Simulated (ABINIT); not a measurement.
# Li3OBr (Pm-3m): G0W0 in ABINIT against the k mesh, part 2 of 2

How does the gap of Li3OBr (Pm-3m) converge in the k mesh?

ABINIT 10.8.3; LDA and many-body steps on it, plane waves. Known limits of the many-body steps: not at the basis limit; no spin-orbit coupling; coarse k mesh.

So far. Step 4 (Empty states on the mesh, 4×4×4 mesh, 40 bands): On this mesh the gap is 4.253 eV. Step 5 (Screening, 1×1×1 mesh, 36 bands, screening to 106.1 eV): Local fields lower ε∞ by 12 %. On a Γ-centred mesh this coarse the value itself is usually too large, while a short band sum pulls it down.

## (8) 2×2×2

The self-energy is evaluated for the states that the input lists, and the levels follow from it, in one-shot runs by the linearised quasiparticle equation.

This step: G0W0 on LDA, plane waves, norm-conserving pseudopotentials.

File run.abi:

```
acell 3*1.0 Angstrom
rprim 
  3.948643000000 0.000000000000 0.000000000000
  0.000000000000 3.948643000000 0.000000000000
  0.000000000000 0.000000000000 3.948643000000
ntypat 3
znucl 3 35 8
natom 5
typat 1 1 1 2 3
xred 
  0.500000000000 0.000000000000 0.000000000000
  0.000000000000 0.000000000000 0.500000000000
  0.000000000000 0.500000000000 0.000000000000
  0.500000000000 0.500000000000 0.500000000000
  0.000000000000 0.000000000000 0.000000000000
pp_dirpath "pseudos"
pseudos "Li.upf, Br.upf, O.upf"
ecut 36
ngkpt 2 2 2
nshiftk 1
shiftk 0 0 0
kptopt 1
chksymbreak 0
istwfk *1
occopt 1
irdwfk 1
optdriver 4
nband 36
gwcalctyp 0
ecutsigx 36
symsigma 1
nkptgw 2
kptgw 
  0.5000000000 0.5000000000 0.0000000000
  0.0000000000 0.0000000000 0.0000000000
bdgw 
  10 13
  9 14
ecuteps 3.9
irdscr 1
ppmodel 1
indata_prefix "in"
outdata_prefix "out"
tmpdata_prefix "tmp"
```

The run is started by

```console
$ OMP_NUM_THREADS=1 mpirun -n 4 abinit run.abi > log
```

Numbers of over 12 decimals in the logs are rounded to 6 here.

The program printed:

```text
.Version 10.8.3 of ABINIT. v10.8.2 released Aug 2026.

 Symmetries : space group Pm -3 m (#221); Bravais cP (primitive cubic)
[... echo of the input left out ...]
== DATASET  1 ==================================================================
-   mpi_nproc: 4, omp_nthreads: 1 (-1 if OMP is not activated)

--- !DatasetInfo
iteration_state: {dtset: 1, }
dimensions: {natom: 5, nkpt: 4, mband: 36, nsppol: 1, nspinor: 1, nspden: 1, mpw: 4337, }
cutoff_energies: {ecut:  36.0, pawecutdg:  -1.0, }
electrons: {nelect:   2.20000000E+01, charge:   0.00000000E+00, occopt:   1.00000000E+00, tsmear:   1.00000000E-02, }

 SIGMA: Calculation of the GW corrections

 Based on a program developped by R.W. Godby, V. Olevano, G. Onida, and L. Reining.
 Incorporated in ABINIT by V. Olevano, G.-M. Rignanese, and M. Torrent.
.Using double precision arithmetic ; gwpc =  8

[... cell and pseudopotentials left out ...]
--------------------------------------------------------------------------------

 ==== K-mesh for the wavefunctions ====
 Number of points in the irreducible wedge :     4
[... list of points left out ...]
 Together with 48 symmetry operations and time-reversal symmetry
 yields     8 points in the full Brillouin Zone.

 ==== Q-mesh for screening function ====
 Number of points in the irreducible wedge :     4
[... list of points left out ...]
 Together with 48 symmetry operations and time-reversal symmetry
 yields     8 points in the full Brillouin Zone.

 vcoul_init : cutoff-mode = AUXILIARY_FUNCTION
 q-points for optical limit:   1
     1)      0.000010    0.000020    0.000030
 setmesh: FFT mesh size selected  =    45x   45x   45
          total number of points  =        91125

 Number of electrons calculated from density =   22.0000; Expected =   22.0000
[...]
number of omega for Sigma on real axis              0
 max omega for Sigma on real axis  [eV]           0.00
 zcut for avoiding poles [eV]                     0.10

 EPSILON^-1 parameters (SCR file):
 dimension of the eps^-1 matrix on file            171
 dimension of the eps^-1 matrix used               171
 number of plane-waves for wavefunctions          4337
 number of bands                                    36
 number of q-points in IBZ                           4
 number of frequencies                               2
 number of real frequencies                          1
 number of imag frequencies                          1

 matrix elements of self-energy operator (all in [eV])

 Perturbative Calculation

--- !SelfEnergy_ee
iteration_state: {dtset: 1, }
kpoint     : [   0.500,    0.500,    0.000, ]
spin       : 1
KS_gap     :    4.253
QP_gap     :    6.055
Delta_QP_KS:    1.802
data: !SigmaeeData |
     Band     E0 <VxcDFT>   SigX SigC(E0)      Z dSigC/dE  Sig(E)    E-E0       E
       10   1.879 -17.936 -22.847   4.545   0.771  -0.298 -18.218  -0.282   1.597
       11   1.879 -17.936 -22.847   4.545   0.771  -0.298 -18.218  -0.282   1.597
       12   6.132  -8.594  -3.577  -3.207   0.840  -0.191  -7.074   1.520   7.652
[...]
--- !SelfEnergy_ee
iteration_state: {dtset: 1, }
kpoint     : [   0.000,    0.000,    0.000, ]
spin       : 1
KS_gap     :    4.876
QP_gap     :    6.694
Delta_QP_KS:    1.818
data: !SigmaeeData |
     Band     E0 <VxcDFT>   SigX SigC(E0)      Z dSigC/dE  Sig(E)    E-E0       E
[...]
13   8.012  -8.680  -3.736  -3.194   0.838  -0.193  -7.212   1.468   9.480
       14   8.012  -8.680  -3.736  -3.194   0.838  -0.193  -7.212   1.468   9.480

== END DATASET(S) ==============================================================
================================================================================

 -outvars: echo values of variables after computation  --------
           etotal      0.0000000000E+00
            nband          36
             nkpt           4
          spgroup         221
 [... the other variables as echoed above ...]

 Calculation completed.
```

Run time: 5.6 s. Hardware: 4 MPI ranks of Arm Neoverse N1, shared host; peak memory 0.23 GiB; 22 s of CPU time.

This step gave:

- G0W0 gap on the points computed: 6.055 eV
- starting gap on the mesh: 4.253 eV
- k of the valence top: 0.5, 0.5, 0
- k of the conduction bottom: 0.5, 0.5, 0
- Z at the valence top: 0.771
- Z at the conduction bottom: 0.84
- least direct G0W0 gap on the computed points: 6.055 eV

The gap on the mesh goes from 4.25 eV to 6.05 eV, a correction of +1.80 eV.

## (9) Screening, 4×4×4 mesh, 36 bands, screening to 106.1 eV

This step: RPA screening on LDA, plane waves, norm-conserving pseudopotentials.

Changes to run.abi since step 8:

```diff
@@ -18,3 +18,3 @@
 ecut 36
-ngkpt 2 2 2
+ngkpt 4 4 4
 nshiftk 1
@@ -26,17 +26,8 @@
 irdwfk 1
-optdriver 4
+optdriver 3
 nband 36
-gwcalctyp 0
-ecutsigx 36
-symsigma 1
-nkptgw 2
-kptgw 
-  0.5000000000 0.5000000000 0.0000000000
-  0.0000000000 0.0000000000 0.0000000000
-bdgw 
-  10 13
-  9 14
 ecuteps 3.9
-irdscr 1
-ppmodel 1
+inclvkb 2
+awtr 1
+symchi 1
 indata_prefix "in"
```

The program printed:

```text
.Version 10.8.3 of ABINIT. v10.8.2 released Aug 2026.

 Symmetries : space group Pm -3 m (#221); Bravais cP (primitive cubic)
[... echo of the input left out ...]
== DATASET  1 ==================================================================
-   mpi_nproc: 4, omp_nthreads: 1 (-1 if OMP is not activated)

--- !DatasetInfo
iteration_state: {dtset: 1, }
dimensions: {natom: 5, nkpt: 10, mband: 36, nsppol: 1, nspinor: 1, nspden: 1, mpw: 4337, }
cutoff_energies: {ecut:  36.0, pawecutdg:  -1.0, }
[...]
--------------------------------------------------------------------------------
[... chi0 elements left out ...]
 For q-point:  0.000010 0.000020 0.000030
  dielectric constant =   3.5214
  dielectric constant without local fields =   3.9787

  Average fulfillment of the sum rule on Im[epsilon] for q-point    1 :     36.03  [%]
[... wings left out ...]
  q-point number  2        q = ( 0.250000, 0.000000, 0.000000) [r.l.u.]
--------------------------------------------------------------------------------
[... chi0 elements left out ...]
  Average fulfillment of the sum rule on Im[epsilon] for q-point    2 :     56.79  [%]

 [... 8 further q-points ...]
```

Elapsed: 29 s, on 4 MPI ranks; peak memory 0.69 GiB; 1.9 min of CPU time.

Numbers from this step:

- ε∞ with local fields, on this mesh, along the program's q direction: 3.521
- the same without local fields: 3.979
- plasma frequency: 22.20 eV
- plane waves in the screening matrix: 171

## (10) 4×4×4

This step: G0W0 on LDA, plane waves, norm-conserving pseudopotentials.

Changes to run.abi since step 9:

```diff
@@ -26,8 +26,17 @@
 irdwfk 1
-optdriver 3
+optdriver 4
 nband 36
+gwcalctyp 0
+ecutsigx 36
+symsigma 1
+nkptgw 2
+kptgw 
+  0.5000000000 0.5000000000 0.0000000000
+  0.0000000000 0.0000000000 0.0000000000
+bdgw 
+  10 13
+  9 14
 ecuteps 3.9
-inclvkb 2
-awtr 1
-symchi 1
+irdscr 1
+ppmodel 1
 indata_prefix "in"
```

The program printed:

```text
.Version 10.8.3 of ABINIT. v10.8.2 released Aug 2026.

 Symmetries : space group Pm -3 m (#221); Bravais cP (primitive cubic)
[... echo of the input left out ...]
== DATASET  1 ==================================================================
-   mpi_nproc: 4, omp_nthreads: 1 (-1 if OMP is not activated)

--- !DatasetInfo
iteration_state: {dtset: 1, }
dimensions: {natom: 5, nkpt: 10, mband: 36, nsppol: 1, nspinor: 1, nspden: 1, mpw: 4337, }
cutoff_energies: {ecut:  36.0, pawecutdg:  -1.0, }
[...]
Band     E0 <VxcDFT>   SigX SigC(E0)      Z dSigC/dE  Sig(E)    E-E0       E
[...]
13   8.012  -8.730  -4.022  -3.004   0.844  -0.185  -7.292   1.438   9.450
       14   8.012  -8.730  -4.022  -3.004   0.844  -0.185  -7.292   1.438   9.450

== END DATASET(S) ==============================================================
================================================================================

 -outvars: echo values of variables after computation  --------
           etotal      0.0000000000E+00
            nband          36
             nkpt          10
          spgroup         221
 [... the other variables as echoed above ...]

 Calculation completed.
```

Elapsed: 9.9 s, on 4 MPI ranks; peak memory 0.84 GiB; 39 s of CPU time.

Numbers from this step:

| Quantity | Value |
| --- | --- |
| G0W0 gap on the points computed | 6.332 eV |
| starting gap on the mesh | 4.253 eV |
| k of the valence top | 0.5, 0.5, 0 |
| k of the conduction bottom | 0.5, 0.5, 0 |
| least direct G0W0 gap on the computed points | 6.332 eV |

Against the run before, the gap moves by +0.277 eV.

## (11) Side by side

Times are wall times on 4 MPI ranks of Arm Neoverse N1, shared host, good to a factor of about two. A run's time includes the screening step that it read.

| run | mesh | bands | screening cutoff (eV) | DFT gap (eV) | gap on the mesh (eV) | direct (eV) | ε∞ used | time |
| --- | --- | --- | --- | --- | --- | --- | --- | --- |
| 1×1×1 | 1×1×1 | 36 | 106.1 | 4.876 | 6.181 | 6.181 | 6.10 | 8 s |
| 2×2×2 | 2×2×2 | 36 | 106.1 | 4.253 | 6.055 | 6.055 | 4.47 | 12 s |
| 4×4×4 | 4×4×4 | 36 | 106.1 | 4.253 | 6.332 | 6.332 | 3.52 | 39 s |

## (12) What came out

```json
{
 "1×1×1": "6.181 eV",
 "2×2×2": "6.055 eV",
 "4×4×4": "6.332 eV",
 "known limits": "not at the basis limit; no spin-orbit coupling; coarse k mesh"
}
```

**Reading.** The setting moved: k mesh. From 1×1×1 to 4×4×4 the gap moves by +0.15 eV, for 4.9 times the time, not steadily: it passes through 6.05 eV. The last step still moves it by +0.277 eV. Bands and screening cutoff are coupled, so a series along one setting does not show full convergence. Bands and cutoff are finite, so the gap is not at the basis limit. The miss can reach some tenths of an eV and take either sign; the mesh is an error of its own. The 1×1×1 mesh is coarse for this cell, which bears on the long-range parts of exchange and screening. The many-body steps are scalar-relativistic: spin-orbit coupling is not in them.

[Paths, hosts, dates, memory and timing lines, banners, echoed tables and standing remarks are left out of the program output.]

[Logs are printed without paths, hosts, clocks, repeated set-up lines and the standing remarks that a program may print on its own settings, such as how far it seeks lower states.]

[Runs of the session that timed out or met a known fault of the program may be left out.]

[Hosts, paths, dates, database ids (printed as entryN), source tags and the programs' standing remarks are cut or masked in the printed files.]

[G0W0 gaps are taken among the corrected bands and points alone; a level outside them can change the order at an edge.]

[Where the unnamed code stands beside ABINIT at settings called matched, ABINIT's density can come from a denser mesh and the files from another edition; pairs whose starting gaps differed by over 0.03 eV were left out, so agreement reads better than it is.]
